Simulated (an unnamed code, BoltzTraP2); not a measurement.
## Carriers in LuVO4

How do electrons and holes move in LuVO4? Find the band edges, their curvature and the transport coefficients against doping.

Main program and level: unnamed code; DFT PBEsol, scalar-relativistic, plane waves, PAW.

## 1. The structure

The structure is tetragonal, space group I4_1/amd (No. 141). The conventional cell has a = 7.023 Å, b = 7.023 Å, c = 6.231 Å, α = 90.00°, β = 90.00°, γ = 90.00°. Lu has 8 O at 2.26 to 2.43 Å nearest. V has 4 O at 1.69 Å nearest. O has 1 V at 1.69 Å and 2 Lu at 2.26 to 2.43 Å nearest. Farther neighbours and most contacts between anions are not listed.

Structure file:

```cif
data_structure
_symmetry_space_group_name_H-M 'I4_1/amd:1'
_symmetry_Int_Tables_number 141
_cell_length_a 7.0230
_cell_length_b 7.0230
_cell_length_c 6.2305
_cell_angle_alpha 90.000
_cell_angle_beta 90.000
_cell_angle_gamma 90.000
_cell_volume 307.30
loop_
_atom_site_label
_atom_site_type_symbol
_atom_site_symmetry_multiplicity
_atom_site_Wyckoff_symbol
_atom_site_fract_x
_atom_site_fract_y
_atom_site_fract_z
_atom_site_occupancy
Lu1 Lu 4 a 0.00000 0.50000 0.25000 1
V1 V 4 b 0.00000 0.00000 0.50000 1
O1 O 16 h 0.00000 0.18620 0.32890 1
```

## 2. A first look on a coarse mesh

A coarse mesh with broad smearing shows cheaply whether there is a gap and how far the cell is from rest. The later settings follow from it.

File input.yaml:

```yaml
crystal:
  lattice:
    - [-3.5115, 3.5115, 3.11525]
    - [3.5115, -3.5115, 3.11525]
    - [3.5115, 3.5115, -3.11525]
  atoms:
    - { symbol: Lu, position: [0.75, 0.25, 0.5] }
    - { symbol: Lu, position: [0.0, 0.0, 0.0] }
    - { symbol: V, position: [0.5, 0.5, 0.0] }
    - { symbol: V, position: [0.25, 0.75, 0.5] }
    - { symbol: O, position: [0.5151, 0.3289, 0.1862] }
    - { symbol: O, position: [0.0789, 0.3927, 0.3138] }
    - { symbol: O, position: [0.1427, 0.3289, 0.8138] }
    - { symbol: O, position: [0.0789, 0.7651, 0.6862] }
    - { symbol: O, position: [0.2349, 0.9211, 0.3138] }
    - { symbol: O, position: [0.6711, 0.4849, 0.8138] }
    - { symbol: O, position: [0.6073, 0.9211, 0.6862] }
    - { symbol: O, position: [0.6711, 0.8573, 0.1862] }
kpoints:
  mp_grid: { grid: [4, 4, 4] }
hamiltonian:
  xc: pbesol
scf:
  occupations: { method: gaussian, width: 0.05 }
output:
  forces: true
  stress: true
  eigenvalues: true
```

Command:

```bash
dft run input.yaml --threads 4 --pin off --max-ram 10240MiB --backend cpu --events-out ev --progress --plain --runs-dir out
```

Numbers of over 12 decimals in the logs are rounded to 6 here.

Log:

```text
Engine: dft, x86_64-unknown-linux-gnu
Pseudopotentials: kind: paw
Pseudopotential: Lu, paw, valence charge 25, recommended cutoff 420 eV (normal), Lu.paw
Pseudopotential: V, paw, valence charge 13, recommended cutoff 420 eV (normal), V.paw
Pseudopotential: O, paw, valence charge 6, recommended cutoff 420 eV (normal), O.paw
Functional definition: PBEsol
  exchange = pbesol_x
  correlation = pbesol_c
Crystal: 12 atoms, lattice volume = 153.652 Å³
Basis set: ecut = 420 eV, 3031 PW (Γ), exchange–correlation on 80×80×80 points (8 copies of the dense FFT grid, shifted against one another)
Bands: 75, of which v1, the nominal top of the filled ones, is band 62 counted from 1 (61 counted from 0)
Symmetry: 16 space group operations
Space group: I41/amd (ITA 141), of the structure as read, at distance tolerance 5.4e-5 Å
k-points: 13 of 64
Non-local potential: Lu, projectors of the file, l = 0: 3, l = 1: 2, l = 2: 2, l = 3: 3
Non-local potential: V, projectors of the file, l = 0: 3, l = 1: 2, l = 2: 3, l = 3: 1
Non-local potential: O, projectors of the file, l = 0: 2, l = 1: 2, l = 2: 1
PAW form: soft (Blöchl's): semilocal exchange-correlation on the pseudo side does not see the compensation charge
PAW frozen core: Lu, regenerated for the run's functional, and the local potential with it (the file was generated under x = pbe(κ = 0.804, μ = 0.219515), c = pbe(β = 0.066725))
PAW frozen core: V, regenerated for the run's functional, and the local potential with it (the file was generated under x = pbe(κ = 0.804, μ = 0.219515), c = pbe(β = 0.066725))
PAW frozen core: O, regenerated for the run's functional, and the local potential with it (the file was generated under x = pbe(κ = 0.804, μ = 0.219515), c = pbe(β = 0.066725))
PAW one-centre angular grid: Lu, 590 points (default); XC on 64 Gauss nodes
PAW one-centre angular grid: V, 590 points (default); XC on 64 Gauss nodes
PAW one-centre angular grid: O, 110 points (default); XC on 64 Gauss nodes
Initial density: superposition of atomic densities (neutral atoms: chi_scale 0, normalization atom), corrected by the library's trained network
Initial wavefunctions: pseudopotential atomic-orbital guess
Functional: x = pbesol(κ = 0.804, μ = 0.123457), c = pbesol(β = 0.046)
SCF iter   1: F=—  HF=-39496.268017 eV  |F-HF|=—  |Δ(HF+E_count)|=         —  Δρ=1.52e-2  dr2=2.83e-1  ethr=1.77e-3  ⟨swp⟩=6.3  Hψ=4114  notcnv=0  defer=4
preconditioner: auto → Resta (q_TF=auto, 2.633 Å⁻¹)  ε∞=7.3  [insulator: Δε(μ)=2.907 eV  Ē_g=12.215 eV  σ=0.050 eV  W_gap=1.00  n_scr=46 (ndim 8)  ℏωp=30.5 eV  f_vac=0.116  D(μ)=0.00/eV (n_scr^D=0)  ε∞_Penn≈7.3]
SCF iter   2: F=—  HF=-39496.200054 eV  |F-HF|=—  |Δ(HF+E_count)|=   6.80e-2  Δρ=7.36e-3  dr2=9.04e-2  ethr=2.29e-4  ⟨swp⟩=3.2  Hψ=2035  notcnv=0  defer=113
SCF iter   3: F=—  HF=-39496.190082 eV  |F-HF|=—  |Δ(HF+E_count)|=   9.97e-3  Δρ=2.83e-3  dr2=1.29e-2  ethr=7.29e-5  ⟨swp⟩=2.8  Hψ=1433  notcnv=0  defer=74
automatic band count: iteration 3 solves 72 bands in place of 75: the levels show a gap, and the empty bands left out lie too high to hold charge; the band table lists the bands solved (type scf.n_extra_bands for more)
SCF iter   4: F=—  HF=-39496.188876 eV  |F-HF|=—  |Δ(HF+E_count)|=   1.21e-3  Δρ=1.19e-3  dr2=1.96e-3  ethr=1.04e-5  ⟨swp⟩=2.0  Hψ=1367  notcnv=0  defer=74
SCF iter   5: F=—  HF=-39496.189030 eV  |F-HF|=—  |Δ(HF+E_count)|=   1.53e-4  Δρ=3.75e-4  dr2=2.37e-4  ethr=1.58e-6  ⟨swp⟩=2.2  Hψ=1600  notcnv=0  defer=74
SCF iter   6: F=—  HF=-39496.188950 eV  |F-HF|=—  |Δ(HF+E_count)|=   7.97e-5  Δρ=1.39e-4  dr2=2.95e-5  ethr=1.91e-7  ⟨swp⟩=2.2  Hψ=1768  notcnv=0  defer=74
SCF iter   7: F=—  HF=-39496.188947 eV  |F-HF|=—  |Δ(HF+E_count)|=   2.38e-6  Δρ=3.46e-5  dr2=2.00e-6  ethr=2.38e-8  ⟨swp⟩=2.0  Hψ=1561  notcnv=0  defer=74
SCF iter   8: F=—  HF=-39496.188949 eV  |F-HF|=—  |Δ(HF+E_count)|=   1.33e-6  Δρ=2.21e-5  dr2=9.01e-7  ethr=1.62e-9  ⟨swp⟩=2.4  Hψ=1669  notcnv=0  defer=74
SCF iter   9: F=—  HF=-39496.188949 eV  |F-HF|=—  |Δ(HF+E_count)|=   6.70e-8  Δρ=8.78e-6  dr2=1.29e-7  ethr=7.27e-10  ⟨swp⟩=2.0  Hψ=1438  notcnv=0  defer=74
SCF iter  10: F=-39496.188949 eV  HF=-39496.188949 eV  |F-HF|=1.15e-8  |Δ(HF+E_count)|=   1.43e-9  Δρ=2.35e-6  dr2=1.18e-8  ethr=8.06e-11  ⟨swp⟩=12.9  Hψ=5118  notcnv=0
SCF 1 converged in 10 iterations: F = -39496.188949 eV  dr2 = 1.18e-8
  greatest PAW one-centre occupation: 1.000 electrons in one spin orbital (limit 2), on the V atom at site 3 (counted from 0), in its partial waves of l = 0
SCF converged after 10 iterations
Free energy (F): -39496.188949 eV
Harris-Foulkes:  -39496.188949 eV  (|F-HF|=1.15e-8)
Internal energy: -39496.188949 eV  (E = F + TS)
E sigma→0 (E₀):  -39496.188949 eV
Fermi energy:    9.289021 eV
--- Per-component energies (eV) ---
  E_band       = -652.948297
  E_kinetic    = 2908.321405
  E_local      = -20095.191556  (includes V_loc(G=0)·N_el)
  E_nonlocal   = 1452.218041
  E_hartree    = 8321.292940
  E_xc         = -1274.443947
  E_vxc        = -1592.059516  (∫ρ·V_xc dr)
  E_paw        = -17895.645330  (= ΣΔE_a)
  E_vpaw       = 31.153923  (= ΣTr[D̂ρ^β])
  E_aug_tail   = 0.020354  (compensation charges beyond the density's cutoff)
  E_ewald      = -12915.726853
  E_core_change = 2.965997  (= ΣΔE_core)
  E_smearing   = -0.000000  (= −TS)
  E_closure    = -0.000000  (closes the sum)
  Σ components = -39496.188949   (vs F -39496.188949, Δ=0.00e0)
--- Forces (eV/Å), atoms counted from 1 ---
  atom   1  Lu    -0.00000000    -0.00000000     0.00000000
  atom   2  Lu     0.00000000    -0.00000000     0.00000000
  atom   3  V      0.00000000     0.00000000     0.00000000
  atom   4  V      0.00000000    -0.00000000     0.00000000
  atom   5  O      0.00000000     0.76584334    -0.75431259
  atom   6  O     -0.76584334    -0.00000000    -0.75431259
  atom   7  O      0.00000000    -0.76584334    -0.75431259
  atom   8  O      0.76584334     0.00000000    -0.75431259
  atom   9  O      0.00000000    -0.76584334     0.75431259
  atom  10  O     -0.76584334     0.00000000     0.75431259
  atom  11  O      0.00000000     0.76584334     0.75431259
  atom  12  O      0.76584334     0.00000000     0.75431259
  max |Σ_I F_I| component: 1.11e-16 eV/Å
--- Stress (GPa, compression-positive) ---
        0.833330       0.000000      -0.000000
        0.000000       0.833330       0.000000
        0.000000      -0.000000       0.459595
  P = ⅓ Tr σ = 0.7088 GPa (7.088 kbar)
--- Band table (eV; the first three rows and the last of 13) ---
  k-point 0: bands = [... 58 lower, 7.4436, 7.4626, 7.4626, 7.7712, 10.8068, 11.4306, 11.8436, 11.8588, ... 6 higher]
  k-point 1: bands = [... 58 lower, 7.2632, 7.3338, 7.4894, 7.6706, 11.0891, 11.4579, 11.7059, 11.9334, ... 6 higher]
  k-point 2: bands = [... 58 lower, 7.0821, 7.0821, 7.5090, 7.5090, 11.4861, 11.4861, 11.7500, 11.7500, ... 6 higher]
  k-point 12: bands = [... 58 lower, 7.1391, 7.1391, 7.2586, 7.2586, 11.5694, 11.5694, 11.9389, 11.9389, ... 6 higher]
```

Elapsed: 19 s, on 4 threads of Intel Xeon at 2.50GHz (Skylake/Cascade Lake), shared host; peak memory 0.65 GiB; 50 s of CPU time.

The column dr2 measures how far the density is from self-consistency, as an energy; F and HF (Harris–Foulkes) agree once it is small.

This step gave:

```
free energy                         : -39496.1889 eV
pressure                            : 0.7088 GPa
energy per atom                     : -3291.3491 eV
volume per atom                     : 12.80 Å³/atom
VBM k                               : 0, 0, 0
CBM k                               : 0, 0, 0
gap on the ground-state mesh        : 3.036 eV
direct gap on the ground-state mesh : 3.036 eV
```

Force by atom:

| atom | x (eV/Å) | y (eV/Å) | z (eV/Å) | size |
| --- | --- | --- | --- | --- |
| Lu1 | 0.00 | 0.00 | 0.00 | 0.00 |
| Lu2 | 0.00 | 0.00 | 0.00 | 0.00 |
| V3 | 0.00 | 0.00 | 0.00 | 0.00 |
| V4 | 0.00 | 0.00 | 0.00 | 0.00 |
| O5 | 0.00 | 0.77 | -0.75 | 1.07 |
| O6 | -0.77 | 0.00 | -0.75 | 1.07 |
| O7 | 0.00 | -0.77 | -0.75 | 1.07 |
| O8 | 0.77 | 0.00 | -0.75 | 1.07 |
| O9 | 0.00 | -0.77 | 0.75 | 1.07 |
| O10 | -0.77 | 0.00 | 0.75 | 1.07 |
| O11 | 0.00 | 0.77 | 0.75 | 1.07 |
| O12 | 0.77 | 0.00 | 0.75 | 1.07 |

The cell starts near rest (0.7 GPa), and the mesh shows a gap of 3.04 eV.

## 3. The cell as tabulated

The cell keeps its given size, so that the results do not carry the functional's error in volume. The ions relax in it.

input.yaml: that of step 2 with these lines changed.

```diff
@@ -19,3 +19,3 @@
 kpoints:
-  mp_grid: { grid: [4, 4, 4] }
+  mp_grid: { grid: [6, 6, 6] }
 hamiltonian:
@@ -23,3 +23,3 @@
 scf:
-  occupations: { method: gaussian, width: 0.05 }
+  occupations: { method: gaussian, width: 0.02 }
 output:
@@ -28 +28,6 @@
   eigenvalues: true
+  populations: true
+relax:
+  adjacent_minimum: "off"
+  f_tol: 0.001
+  max_steps: 60
```

Log:

```text
Lu: projections on atomic orbitals take those of the free atom [Kr 4d10] 4f14 5s2 5p6 5d1 6s2, of charge +0.00 (hamiltonian.pseudopotentials.projection_atoms); the dataset's partial waves leave at most 5.1e-5 of an orbital's norm unspanned inside its sphere
[...]
Crystal: 12 atoms, lattice volume = 153.652 Å³
Basis set: ecut = 420 eV, 3031 PW (Γ), exchange–correlation on 80×80×80 points (8 copies of the dense FFT grid, shifted against one another)
Bands: 75, of which v1, the nominal top of the filled ones, is band 62 counted from 1 (61 counted from 0)
Symmetry: 16 space group operations
[...]
k-points: 30 of 216
[...]
SCF iter   1: F=—  HF=-39496.268375 eV  |F-HF|=—  |Δ(HF+E_count)|=         —  Δρ=1.52e-2  dr2=2.84e-1  ethr=1.77e-3  ⟨swp⟩=6.0  Hψ=9644  notcnv=0  defer=7
[...]
SCF iter   9: F=-39496.188990 eV  HF=-39496.188990 eV  |F-HF|=7.57e-9  |Δ(HF+E_count)|=   3.70e-8  Δρ=4.32e-6  dr2=2.99e-8  ethr=8.06e-11  ⟨swp⟩=13.7  Hψ=16227  notcnv=0
SCF 1 converged in 9 iterations: F = -39496.188990 eV  dr2 = 2.99e-8
[...]
relax step   1: F+E_penalty+E_count = -39496.18899027 eV  Δ(F+E_penalty+E_count) = +0.000e0 eV  max|allowed force component| = 7.659e-1 eV/Å  Δτ_max = 0.0000 Å  (9 SCF iters, dr2 threshold 1.00e-7 eV, accepted)
[...]
iter 1 solved again at ethr=1.13e-5 eV; its pass at ethr=3.10e-3 eV (dr2=1.40e-2 eV) is discarded
[...]
SCF iter   6: F=-39496.278522 eV  HF=-39496.278524 eV  |F-HF|=1.37e-6  |Δ(HF+E_count)|=   2.01e-5  Δρ=4.53e-5  dr2=2.35e-6  ethr=1.90e-8  ⟨swp⟩=8.9  Hψ=11855  notcnv=0
SCF 2 converged in 6 iterations: F = -39496.278522 eV  dr2 = 2.35e-6
relax step   2: F+E_penalty+E_count = -39496.27852233 eV  Δ(F+E_penalty+E_count) = -8.953e-2 eV  max|allowed force component| = 2.637e-1 eV/Å  Δτ_max = 0.0171 Å  (6 SCF iters, dr2 threshold 3.67e-5 eV, accepted)
SCF iter   1: F=—  HF=-39496.291470 eV  |F-HF|=—  |Δ(HF+E_count)|=         —  Δρ=1.21e-3  dr2=3.31e-3  ethr=4.57e-5  ⟨swp⟩=4.0  Hψ=4274  notcnv=0  defer=262
[...]
SCF iter   6: F=-39496.290944 eV  HF=-39496.290945 eV  |F-HF|=2.49e-7  |Δ(HF+E_count)|=   6.03e-6  Δρ=2.79e-5  dr2=9.98e-7  ethr=3.51e-9  ⟨swp⟩=14.1  Hψ=14166  notcnv=0
SCF 3 converged in 6 iterations: F = -39496.290944 eV  dr2 = 9.98e-7
relax step   3: F+E_penalty+E_count = -39496.29094447 eV  Δ(F+E_penalty+E_count) = -1.242e-2 eV  max|allowed force component| = 2.015e-2 eV/Å  Δτ_max = 0.0107 Å  (6 SCF iters, dr2 threshold 4.35e-6 eV, accepted)
[...]
relax step   4: F+E_penalty+E_count = -39496.29118213 eV  Δ(F+E_penalty+E_count) = -2.377e-4 eV  max|allowed force component| = 1.136e-2 eV/Å  Δτ_max = 0.0020 Å  (7 SCF iters, dr2 threshold 2.54e-8 eV, accepted)
[...]
relax step   5: F+E_penalty+E_count = -39496.29121403 eV  Δ(F+E_penalty+E_count) = -3.190e-5 eV  max|allowed force component| = 1.533e-4 eV/Å  Δτ_max = 0.0009 Å  (7 SCF iters, dr2 threshold 8.06e-9 eV, accepted)
[...]
SCF iter   3: F=-39496.291214 eV  HF=-39496.291214 eV  |F-HF|=1.24e-10  |Δ(HF+E_count)|=  5.09e-11  Δρ=4.18e-7  dr2=2.10e-10  ethr=1.00e-12  ⟨swp⟩=4.1  Hψ=10818  notcnv=0
SCF 6 converged in 3 iterations: F = -39496.291214 eV  dr2 = 2.10e-10
relax step   6: F+E_penalty+E_count = -39496.29121403 eV  Δ(F+E_penalty+E_count) = -2.765e-10 eV  max|allowed force component| = 1.512e-4 eV/Å  Δτ_max = 0.0000 Å  (3 SCF iters, accepted)
SCF converged after 3 iterations
Free energy (F): -39496.291214 eV
[...]
Internal energy: -39496.291214 eV  (E = F + TS)
E sigma→0 (E₀):  -39496.291214 eV
Fermi energy:    9.200885 eV
[...]
--- Forces (eV/Å), atoms counted from 1 ---
  atom   1  Lu     0.00000000    -0.00000000     0.00000000
  atom   2  Lu     0.00000000     0.00000000     0.00000000
  atom   3  V     -0.00000000     0.00000000     0.00000000
  atom   4  V      0.00000000    -0.00000000     0.00000000
  atom   5  O      0.00000000    -0.00003611    -0.00015122
  atom   6  O      0.00003611     0.00000000    -0.00015122
  atom   7  O      0.00000000     0.00003611    -0.00015122
  atom   8  O     -0.00003611    -0.00000000    -0.00015122
  atom   9  O      0.00000000     0.00003611     0.00015122
  atom  10  O      0.00003611     0.00000000     0.00015122
  atom  11  O     -0.00000000    -0.00003611     0.00015122
  atom  12  O     -0.00003611     0.00000000     0.00015122
  max |Σ_I F_I| component: 4.99e-18 eV/Å
--- Stress (GPa, compression-positive) ---
       -1.535857       0.000000       0.000000
        0.000000      -1.535857       0.000000
        0.000000      -0.000000      -3.133128
  P = ⅓ Tr σ = -2.0683 GPa (-20.683 kbar)
--- Band table (eV; the first three rows and the last of 30) ---
  k-point 0: bands = [... 58 lower, 7.4499, 7.4999, 7.4999, 7.7562, 10.6456, 11.2116, 11.6082, 11.6099, ... 9 higher]
  k-point 1: bands = [... 58 lower, 7.3591, 7.3909, 7.5104, 7.7134, 10.7713, 11.2266, 11.5454, 11.6571, ... 9 higher]
  k-point 2: bands = [... 58 lower, 7.1722, 7.2753, 7.5064, 7.5916, 11.0705, 11.2912, 11.4184, 11.6955, ... 9 higher]
  k-point 29: bands = [... 58 lower, 7.1828, 7.1828, 7.2851, 7.2851, 11.3454, 11.3454, 11.6945, 11.6945, ... 9 higher]
--- Relaxed structure (6 steps of the walk, 6 accepted, 0 SCFs on fresh bases) ---
  F+E_penalty+E_count = -39496.29121403 eV   max|allowed force component| = 1.512e-4 eV/Å
  atoms:
    - { symbol: Lu, position: [0.75, 0.25, 0.5] }
    - { symbol: Lu, position: [0, 0, 0] }
    - { symbol: V, position: [0.5, 0.5, 0] }
    - { symbol: V, position: [0.25, 0.75, 0.5] }
    - { symbol: O, position: [0.511285, 0.324299, 0.186986] }
    - { symbol: O, position: [0.074299, 0.387313, 0.313014] }
    - { symbol: O, position: [0.137313, 0.324299, 0.813014] }
    - { symbol: O, position: [0.074299, 0.761285, 0.686986] }
    - { symbol: O, position: [0.238715, 0.925701, 0.313014] }
    - { symbol: O, position: [0.675701, 0.488715, 0.813014] }
    - { symbol: O, position: [0.612687, 0.925701, 0.686986] }
    - { symbol: O, position: [0.675701, 0.862687, 0.186986] }
--- Löwdin populations: 12 sites ---
  site symbol       q [e]
     0     Lu     23.9679
     1     Lu     23.9679
     2      V     11.6543
     3      V     11.6543
     4      O      6.5539
     5      O      6.5539
     6      O      6.5539
     7      O      6.5539
     8      O      6.5539
     9      O      6.5539
    10      O      6.5539
    11      O      6.5539
  spilling = 0.002617 (of n_electrons = 124.000000)
```

The job ended after 2.8 min (4 threads; peak memory 0.81 GiB; 8 min of CPU time).

The steps of the relaxation:

| step | energy less that of the first step (eV) | largest force component (eV/Å) |
| --- | --- | --- |
| 1 | 0.0000 | 0.7659 |
| 2 | -0.0895 | 0.2637 |
| 3 | -0.1020 | 0.0201 |
| 4 | -0.1022 | 0.0114 |
| 5 | -0.1022 | 0.0002 |
| 6 | -0.1022 | 0.0002 |

Forces are held to the 16 operations that the run works with; a distortion that breaks them can't arise in this run.

The atoms that moved most (Å):

| atom | dx | dy | dz | length |
| --- | --- | --- | --- | --- |
| O12 | 0.006 | 0.000 | 0.029 | 0.029 |
| O8 | 0.006 | 0.000 | -0.029 | 0.029 |
| O11 | 0.000 | 0.006 | 0.029 | 0.029 |
| O5 | 0.000 | 0.006 | -0.029 | 0.029 |
| O9 | 0.000 | -0.006 | 0.029 | 0.029 |
| O6 | -0.006 | 0.000 | -0.029 | 0.029 |
| O7 | 0.000 | -0.006 | -0.029 | 0.029 |
| O10 | -0.006 | 0.000 | 0.029 | 0.029 |

Numbers from this step:

| Property | Result |
| --- | --- |
| free energy | -39496.2912 eV |
| pressure | -2.068 GPa |
| energy per atom | -3291.3576 eV |
| gap on the ground-state mesh | 2.889 eV |
| direct gap on the ground-state mesh | 2.889 eV |

The relaxation ends 8.5 meV an atom lower, with a largest force component of 1.5e-4 eV/Å.

[end of part 1 of 3]

[Launcher and loader lines and one remark on files are left out of these logs.]

[Logs are printed without paths, hosts, clocks, repeated set-up lines and the standing remarks that a program may print on its own settings, such as how far it seeks lower states.]

[Hosts, paths, dates, database ids (printed as entryN), source tags and the programs' standing remarks are cut or masked in the printed files.]
